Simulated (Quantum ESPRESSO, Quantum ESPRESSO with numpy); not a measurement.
# AlAs under uniaxial strain along [100], part 3 of 3

How do the gap, the valleys and the masses of AlAs change under stress along [100]? The cell was relaxed beforehand at this level; its volume lies 3.6 % over that of the starting entry.

Quantum ESPRESSO 7.5; DFT PBE, spin-orbit coupling, plane waves, PseudoDojo fully relativistic norm-conserving pseudopotentials, table fr-pbe-0.4-standard.

So far, gap (eV): step 4 (band edges, strain +0 %) 1.40; step 8 (strain 0.005) 1.38; step 10 (strain -0.01) 1.33; step 12 (strain 0.01) 1.36; step 14 (strain -0.02) 1.25.

### Step 16. Band edges, strain +2 %

The input, bands.in:

```
&CONTROL
  verbosity = 'high'
  calculation = 'bands'
  prefix      = 'x'
  outdir      = './tmp'
  pseudo_dir  = './pseudo'
/
&SYSTEM
  nbnd = 34
  ibrav       = 0
  nat         = 2
  ntyp        = 2
  ecutwfc     = 84.0
  occupations = 'smearing'
  smearing    = 'gaussian'
  degauss     = 0.001
  noncolin    = .true.
  lspinorb    = .true.
/
&ELECTRONS
  diago_full_acc = .true.
  diago_thr_init = 1.0d-9
  conv_thr         = 1.0d-10
  mixing_beta      = 0.7
  electron_maxstep = 100
/
ATOMIC_SPECIES
 Al     26.9815  Al.upf
 As     74.9216  As.upf
CELL_PARAMETERS angstrom
     0.000000000    2.847157406    2.846589713
     2.921459204    0.000000000    2.846589713
     2.921459204    2.847157406    0.000000000
ATOMIC_POSITIONS crystal
 Al     0.000000000   0.000000000   0.000000000
 As     0.750000000   0.750000000   0.750000000
K_POINTS crystal
 212
   0.000000000  0.500000000  0.500000000 1
   0.000000000  0.518598587  0.518598587 1
   0.018125567  0.500000000  0.518125567 1
   0.018121953  0.518121953  0.500000000 1
   0.012816711  0.513151187  0.525967898 1
  -0.012816711  0.513151187  0.500334476 1
   0.012814156  0.525965343  0.513151187 1
  -0.012814156  0.500337031  0.513151187 1
      [... 204 more points cut here ...]
```

The run is started by

```bash
$ OMP_NUM_THREADS=1 mpirun -n 4 pw.x -nk 4 -in bands.in > bands.out
```

Output:

```text
[banner, memory and clock lines left out]
Program PWSCF v.7.5

     Atomic positions and unit cell read from directory:
     ./tmp/x.save/

     Message from routine setup:
     using ibrav=0 with symmetry is DISCOURAGED, use correct ibrav instead

     G-vector sticks info

     bravais-lattice index     =            0
     lattice parameter (alat)  =       7.6082  a.u.
     unit-cell volume          =     319.5676 (a.u.)^3
     number of atoms/cell      =            2
     number of atomic types    =            2
     number of electrons       =        18.00
[...]
k = 0.7147-0.0000-0.0000 (  4168 PWs)   bands (ev):

[...]
18.9049  18.9049

          k = 0.6891 0.0256-0.0000 (  4164 PWs)   bands (ev):

[...]
19.0216  19.0259

          k = 0.6891 0.0000 0.0256 (  4164 PWs)   bands (ev):

[...]
19.0207  19.0250

     [... levels at further points cut ...]
          k = 0.0111-0.0111-0.0111 (  4144 PWs)   bands (ev):

[...]
6.1662   6.1667   7.7779   7.7780  10.2331  10.2358  10.2603  10.2608
    10.2990  10.3011  14.6999  14.7000  14.7519  14.7526  15.2087  15.2095
    16.9516  16.9525

     XML data file, pseudopotentials, collected wavefunctions
```

Run time: 3.2 min. Hardware: 4 MPI ranks of Arm Neoverse V2, shared host; peak memory 0.11 GiB; 13 min of CPU time.

Principal masses from central differences at 0.008 and 0.03 1/Å; none where several bands meet, where no mass tensor could be fitted or where the gap at the point is too small for a parabola; 0.04 and 0.08 1/Å away from Γ, extrapolated to zero step, since the plane-wave count jumps with k; none for the valence maximum, since another band lies close below it and the curvature changes within a few kT or between the two step lengths. Band extrema:

```
      band        point   k1   k2   k3  valleys in the zone  degeneracy  E - E_VBM (eV)  direct gap there (eV)  m1 (m_e)  m2 (m_e)  m3 (m_e)  DOS mass of one valley (m_e)  conductivity mass (m_e)  non-parabolicity (1/eV)
conduction  (0,0.5,0.5)    0  0.5  0.5                    1           2            1.45                  3.493     0.235     0.235     0.881                         0.365                    0.311                        -
conduction  (0.5,0,0.5)  0.5    0  0.5                    1           2           1.328                  3.539     0.246     0.251     0.926                         0.385                    0.329                        -
conduction  (0.5,0.5,0)  0.5  0.5    0                    1           2           1.327                  3.539     0.246     0.251     0.927                         0.386                    0.329                        -
   valence            Γ    0    0    0                    1           2               0                  1.564         -         -         -                             -                        -                        -
```

The gap is 1.327 eV, -71 meV against the first member of the series.

### Step 17. Cell, strain -3 %

The cell differs from the one that the last finished run ended in (a 4.026 → 4.092 Å, b 4.079 → 4.011 Å, c 4.079 → 4.012 Å, α 59.1 → 61.3°, β 60.4 → 59.3°, γ 60.4 → 59.3°).

The input, scf.in:

```
&CONTROL
  calculation = 'scf'
  prefix      = 'x'
  outdir      = './tmp'
  pseudo_dir  = './pseudo'
  tprnfor     = .true.
  tstress     = .true.
/
&SYSTEM
  ibrav       = 0
  nat         = 2
  ntyp        = 2
  ecutwfc     = 84.0
  occupations = 'smearing'
  smearing    = 'gaussian'
  degauss     = 0.001
  noncolin    = .true.
  lspinorb    = .true.
/
&ELECTRONS
  conv_thr         = 1.0d-10
  mixing_beta      = 0.7
  electron_maxstep = 100
/
ATOMIC_SPECIES
 Al     26.9815  Al.upf
 As     74.9216  As.upf
CELL_PARAMETERS angstrom
     0.000000000    2.893851618    2.892719685
     2.778250419    0.000000000    2.892719685
     2.778250419    2.893851618    0.000000000
ATOMIC_POSITIONS crystal
 Al     0.000000000   0.000000000   0.000000000
 As     0.750000000   0.750000000   0.750000000
K_POINTS automatic
 6 6 6 0 0 0
```

The run is started by

```bash
$ OMP_NUM_THREADS=1 mpirun -n 4 pw.x -nk 4 -in scf.in > scf.out
```

Output:

```text
[banner, memory and clock lines left out]
Program PWSCF v.7.5

     Message from routine setup:
     using ibrav=0 with symmetry is DISCOURAGED, use correct ibrav instead

     G-vector sticks info

     bravais-lattice index     =            0
     lattice parameter (alat)  =       7.7322  a.u.
     unit-cell volume          =     313.8923 (a.u.)^3
     number of atoms/cell      =            2
     number of atomic types    =            2
[...]
Total force =     0.000000     Total SCF correction =     0.000000

     Computing stress (Cartesian axis) and pressure

          total   stress  (Ry/bohr**3)                   (kbar)     P=        6.88
   0.00013982  -0.00000000   0.00000000           20.57       -0.00        0.00
   0.00000000  -0.00000066  -0.00000000            0.00       -0.10       -0.00
   0.00000000  -0.00000000   0.00000107            0.00       -0.00        0.16

     XML data file, charge density, pseudopotentials, collected wavefunctions
[key lines of the parts left out:]
!    total energy              =    -216.78849399 Ry
the Fermi energy is     6.8173 ev
convergence has been achieved in   9 iterations
```

Run time: 46 s. Hardware: 4 MPI ranks; peak memory 0.18 GiB; 3.1 min of CPU time.

With a free strain of +1.04 % and +1.00 %, built into this cell, the stress on the free axes is gone.

### Step 18. Band edges, strain -3 %

The input, bands.in:

```
&CONTROL
  verbosity = 'high'
  calculation = 'bands'
  prefix      = 'x'
  outdir      = './tmp'
  pseudo_dir  = './pseudo'
/
&SYSTEM
  nbnd = 34
  ibrav       = 0
  nat         = 2
  ntyp        = 2
  ecutwfc     = 84.0
  occupations = 'smearing'
  smearing    = 'gaussian'
  degauss     = 0.001
  noncolin    = .true.
  lspinorb    = .true.
/
&ELECTRONS
  diago_full_acc = .true.
  diago_thr_init = 1.0d-9
  conv_thr         = 1.0d-10
  mixing_beta      = 0.7
  electron_maxstep = 100
/
ATOMIC_SPECIES
 Al     26.9815  Al.upf
 As     74.9216  As.upf
CELL_PARAMETERS angstrom
     0.000000000    2.893851618    2.892719685
     2.778250419    0.000000000    2.892719685
     2.778250419    2.893851618    0.000000000
ATOMIC_POSITIONS crystal
 Al     0.000000000   0.000000000   0.000000000
 As     0.750000000   0.750000000   0.750000000
K_POINTS crystal
 212
   0.000000000  0.500000000  0.500000000 1
   0.000000000  0.517686891  0.517686891 1
   0.018422832  0.500000000  0.518422832 1
   0.018415625  0.518415625  0.500000000 1
   0.013026909  0.512506521  0.525533430 1
  -0.013026909  0.512506521  0.499479612 1
   0.013021814  0.525528335  0.512506521 1
  -0.013021814  0.499484707  0.512506521 1
      [... 204 more points cut here ...]
```

The run is started by

```bash
$ OMP_NUM_THREADS=1 mpirun -n 4 pw.x -nk 4 -in bands.in > bands.out
```

Output:

```text
[banner, memory and clock lines left out]
Program PWSCF v.7.5

     Atomic positions and unit cell read from directory:
     ./tmp/x.save/

     Message from routine setup:
     using ibrav=0 with symmetry is DISCOURAGED, use correct ibrav instead

     G-vector sticks info

     bravais-lattice index     =            0
     lattice parameter (alat)  =       7.7322  a.u.
     unit-cell volume          =     313.8923 (a.u.)^3
     number of atoms/cell      =            2
     number of atomic types    =            2
     number of electrons       =        18.00
[...]
k = 0.7624-0.0000 0.0000 (  4116 PWs)   bands (ev):

[...]
18.9785  18.9785

          k = 0.7364 0.0260 0.0000 (  4100 PWs)   bands (ev):

[...]
19.3292  19.3347

          k = 0.7364 0.0000 0.0260 (  4100 PWs)   bands (ev):

[...]
19.3338  19.3397

     [... levels at further points cut ...]
          k = 0.0113-0.0113-0.0113 (  4067 PWs)   bands (ev):

[...]
6.3959   6.4007   8.1007   8.1007  10.4389  10.4425  10.5081  10.5109
    10.5282  10.5285  14.8504  14.8513  14.9994  14.9995  15.5311  15.5323
    17.2747  17.2764

     XML data file, pseudopotentials, collected wavefunctions
```

The job ended after 3.1 min (4 MPI ranks; peak memory 0.11 GiB).

Principal masses from central differences at 0.008 and 0.03 1/Å; none where several bands meet, where no mass tensor could be fitted or where the gap at the point is too small for a parabola; 0.04 and 0.08 1/Å away from Γ, extrapolated to zero step, since the plane-wave count jumps with k. Band extrema:

```
      band        point   k1   k2   k3  valleys in the zone  degeneracy  E - E_VBM (eV)  direct gap there (eV)  m1 (m_e)  m2 (m_e)  m3 (m_e)  DOS mass of one valley (m_e)  conductivity mass (m_e)  non-parabolicity (1/eV)
conduction  (0,0.5,0.5)    0  0.5  0.5                    1           2           1.177                  3.587     0.257     0.257     0.965                         0.399                     0.34                        -
conduction  (0.5,0,0.5)  0.5    0  0.5                    1           2           1.366                  3.506      0.23     0.238     0.865                         0.362                    0.309                        -
conduction  (0.5,0.5,0)  0.5  0.5    0                    1           2           1.364                  3.506      0.23     0.238     0.865                         0.362                    0.309                        -
   valence            Γ    0    0    0                    1           2               0                  1.656     0.117     0.357     0.359                         0.247                    0.212                      5.5
```

The gap is 1.177 eV, -221 meV against the first member of the series.

### Step 19. Cell, strain +3 %

The cell differs from the one that the last finished run ended in (a 4.092 → 4.014 Å, b 4.011 → 4.094 Å, c 4.012 → 4.094 Å, α 61.3 → 58.7°, β 59.3 → 60.6°, γ 59.3 → 60.6°).

Changes to scf.in since step 17:

```diff
@@ -28,5 +28,5 @@
 CELL_PARAMETERS angstrom
-     0.000000000    2.893851618    2.892719685
-     2.778250419    0.000000000    2.892719685
-     2.778250419    2.893851618    0.000000000
+     0.000000000    2.838827185    2.838353302
+     2.950100961    0.000000000    2.838353302
+     2.950100961    2.838827185    0.000000000
 ATOMIC_POSITIONS crystal
```

The run is started by

```bash
$ OMP_NUM_THREADS=1 mpirun -n 4 pw.x -nk 4 -in scf.in > scf.out
```

Output:

```text
[banner, memory and clock lines left out]
Program PWSCF v.7.5

     Message from routine setup:
     using ibrav=0 with symmetry is DISCOURAGED, use correct ibrav instead

     G-vector sticks info

     bravais-lattice index     =            0
     lattice parameter (alat)  =       7.5861  a.u.
     unit-cell volume          =     320.8255 (a.u.)^3
     number of atoms/cell      =            2
     number of atomic types    =            2
[...]
Total force =     0.000000     Total SCF correction =     0.000000

     Computing stress (Cartesian axis) and pressure

          total   stress  (Ry/bohr**3)                   (kbar)     P=       -7.70
  -0.00015737   0.00000000  -0.00000000          -23.15        0.00       -0.00
   0.00000000  -0.00000012  -0.00000000            0.00       -0.02       -0.00
  -0.00000000  -0.00000000   0.00000042           -0.00       -0.00        0.06

     XML data file, charge density, pseudopotentials, collected wavefunctions
[key lines of the parts left out:]
!    total energy              =    -216.78846761 Ry
the Fermi energy is     6.4142 ev
convergence has been achieved in   9 iterations
```

Wall time 46 s (4 MPI ranks); peak memory 0.18 GiB; 3 min of CPU time.

With a free strain of -0.89 % and -0.90 %, built into this cell, the stress on the free axes is gone.

### Step 20. Band edges, strain +3 %

The input, bands.in:

```
&CONTROL
  verbosity = 'high'
  calculation = 'bands'
  prefix      = 'x'
  outdir      = './tmp'
  pseudo_dir  = './pseudo'
/
&SYSTEM
  nbnd = 34
  ibrav       = 0
  nat         = 2
  ntyp        = 2
  ecutwfc     = 84.0
  occupations = 'smearing'
  smearing    = 'gaussian'
  degauss     = 0.001
  noncolin    = .true.
  lspinorb    = .true.
/
&ELECTRONS
  diago_full_acc = .true.
  diago_thr_init = 1.0d-9
  conv_thr         = 1.0d-10
  mixing_beta      = 0.7
  electron_maxstep = 100
/
ATOMIC_SPECIES
 Al     26.9815  Al.upf
 As     74.9216  As.upf
CELL_PARAMETERS angstrom
     0.000000000    2.838827185    2.838353302
     2.950100961    0.000000000    2.838353302
     2.950100961    2.838827185    0.000000000
ATOMIC_POSITIONS crystal
 Al     0.000000000   0.000000000   0.000000000
 As     0.750000000   0.750000000   0.750000000
K_POINTS crystal
 212
   0.000000000  0.500000000  0.500000000 1
   0.000000000  0.518780926  0.518780926 1
   0.018072535  0.500000000  0.518072535 1
   0.018069518  0.518069518  0.500000000 1
   0.012779212  0.513280120  0.526059332 1
  -0.012779212  0.513280120  0.500500908 1
   0.012777079  0.526057199  0.513280120 1
  -0.012777079  0.500503041  0.513280120 1
      [... 204 more points cut here ...]
```

The run is started by

```bash
$ OMP_NUM_THREADS=1 mpirun -n 4 pw.x -nk 4 -in bands.in > bands.out
```

Output:

```text
[banner, memory and clock lines left out]
Program PWSCF v.7.5

     Atomic positions and unit cell read from directory:
     ./tmp/x.save/

     Message from routine setup:
     using ibrav=0 with symmetry is DISCOURAGED, use correct ibrav instead

     G-vector sticks info

     bravais-lattice index     =            0
     lattice parameter (alat)  =       7.5861  a.u.
     unit-cell volume          =     320.8255 (a.u.)^3
     number of atoms/cell      =            2
     number of atomic types    =            2
     number of electrons       =        18.00
[...]
k = 0.7059 0.0000-0.0000 (  4156 PWs)   bands (ev):

[...]
18.8794  18.8794

          k = 0.6804 0.0256 0.0000 (  4160 PWs)   bands (ev):

[...]
18.9167  18.9213

          k = 0.6804 0.0000 0.0256 (  4160 PWs)   bands (ev):

[...]
18.9161  18.9205

     [... levels at further points cut ...]
          k = 0.0111-0.0111-0.0111 (  4178 PWs)   bands (ev):

[...]
6.1476   6.1482   7.7006   7.7007  10.1820  10.1853  10.2085  10.2091
    10.2689  10.2713  14.5546  14.5549  14.6647  14.6650  15.2737  15.2745
    16.7095  16.7103

     XML data file, pseudopotentials, collected wavefunctions
```

It took 3.1 min on 4 MPI ranks; peak memory 0.11 GiB; 12 min of CPU time.

Principal masses from central differences at 0.008 and 0.03 1/Å; none where several bands meet, where no mass tensor could be fitted or where the gap at the point is too small for a parabola; 0.04 and 0.08 1/Å away from Γ, extrapolated to zero step, since the plane-wave count jumps with k. Band extrema:

```
      band        point   k1   k2   k3  valleys in the zone  degeneracy  E - E_VBM (eV)  direct gap there (eV)  m1 (m_e)  m2 (m_e)  m3 (m_e)  DOS mass of one valley (m_e)  conductivity mass (m_e)  non-parabolicity (1/eV)
conduction  (0,0.5,0.5)    0  0.5  0.5                    1           2           1.475                  3.477     0.231     0.231     0.879                         0.361                    0.307                        -
conduction  (0.5,0,0.5)  0.5    0  0.5                    1           2           1.292                  3.543     0.248     0.255     0.945                         0.391                    0.333                        -
conduction  (0.5,0.5,0)  0.5  0.5    0                    1           2           1.292                  3.543     0.248     0.255     0.946                         0.391                    0.333                        -
   valence            Γ    0    0    0                    1           2               0                  1.504     0.156     0.157     0.479                         0.227                    0.202                        -
```

The gap is 1.292 eV, -106 meV against the first member of the series.

### Step 21. The series

This step: DFT PBE, spin-orbit coupling, plane waves, PseudoDojo fully relativistic norm-conserving pseudopotentials, table fr-pbe-0.4-standard (Quantum ESPRESSO with numpy post-processing).

Strain along 100 imposed, the two axes across it free; first free axis 010, second 001. Series, by row:

```
imposed strain  strain of the first free axis  strain of the second free axis  pressure (GPa)  volume (Å³/atom)  gap (eV)  VBM            CBM  electron conductivity mass (m_e)  hole conductivity mass (m_e)  next valence level below the top (eV)  next conduction valley above the bottom (eV)
         -0.03                        0.01036                         0.00997            0.69             23.26     1.177    Γ    (0,0.5,0.5)                              0.34                         0.212                                  0.144                                        0.1874
         -0.02                        0.00685                         0.00661            0.47             23.34     1.252    Γ    (0,0.5,0.5)                             0.333                         0.213                                  0.094                                        0.1261
         -0.01                        0.00346                         0.00336            0.24             23.42     1.327    Γ    (0,0.5,0.5)                             0.327                             -                                 0.0457                                        0.0633
        -0.005                        0.00174                         0.00186            0.12             23.46     1.363    Γ    (0,0.5,0.5)                             0.324                             -                                 0.0227                                        0.0317
             0                        1.00e-4                         1.30e-4            0.01              23.5     1.398    Γ  (0,-0.5,-0.5)                             0.321                         0.684                                      -                                             -
         0.005                       -0.00134                        -0.00154           -0.12             23.55     1.381    Γ    (0.5,0.5,0)                             0.323                             -                                 0.0204                                        0.0307
          0.01                       -0.00292                        -0.00306           -0.24             23.59     1.363    Γ    (0.5,0.5,0)                             0.325                             -                                 0.0397                                        0.0614
          0.02                       -0.00594                        -0.00614            -0.5             23.68     1.327    Γ    (0.5,0.5,0)                             0.329                             -                                 0.0735                                         0.123
          0.03                       -0.00885                        -0.00902           -0.77             23.77     1.292    Γ    (0.5,0.5,0)                             0.333                         0.202                                 0.0999                                        0.1835
```

### Step 22. Results

| Property | Result |
| --- | --- |
| strain -3 % | gap 1.177 eV, electron conductivity mass 0.34 mₑ |
| strain -2 % | gap 1.252 eV, electron conductivity mass 0.333 mₑ |
| strain -1 % | gap 1.327 eV, electron conductivity mass 0.327 mₑ |
| strain -0.5 % | gap 1.363 eV, electron conductivity mass 0.324 mₑ |
| strain +0 % | gap 1.398 eV, electron conductivity mass 0.321 mₑ |
| strain +0.5 % | gap 1.381 eV, electron conductivity mass 0.323 mₑ |
| strain +1 % | gap 1.363 eV, electron conductivity mass 0.325 mₑ |
| strain +2 % | gap 1.327 eV, electron conductivity mass 0.329 mₑ |
| strain +3 % | gap 1.292 eV, electron conductivity mass 0.333 mₑ |

**Reading.** Under compression the gap changes by -74 meV for each per cent of compression (line through 5 points, worst residual 1 meV). Under tension the gap changes by -35 meV for each per cent of tension (line through 5 points, worst residual 0 meV). At small strain [010] responds with -0.31 times the imposed strain, and [001] with -0.33 times. The strain splits the valence top: the next level lies 46 meV below it at -1 % and 40 meV below it at +1 %. The structure type is kept, and no dislocations or phase changes relieve the strain. The electron mass in the table averages three directions; which valleys are lowest decides the masses in and across the plane. Masses in the series are curvatures where the edge is a single band and thermal averages where it is degenerate or crowded, so they are not all alike in kind. Semilocal functionals usually give gaps that are too small, and light masses that are too light along with them.

[Launcher and loader lines and one remark on files are left out of these logs.]

[Logs are printed without paths, hosts, clocks, repeated set-up lines and the standing remarks that a program may print on its own settings, such as how far it seeks lower states.]

[Hosts, paths, dates, database ids (printed as entryN), source tags and the programs' standing remarks are cut or masked in the printed files.]
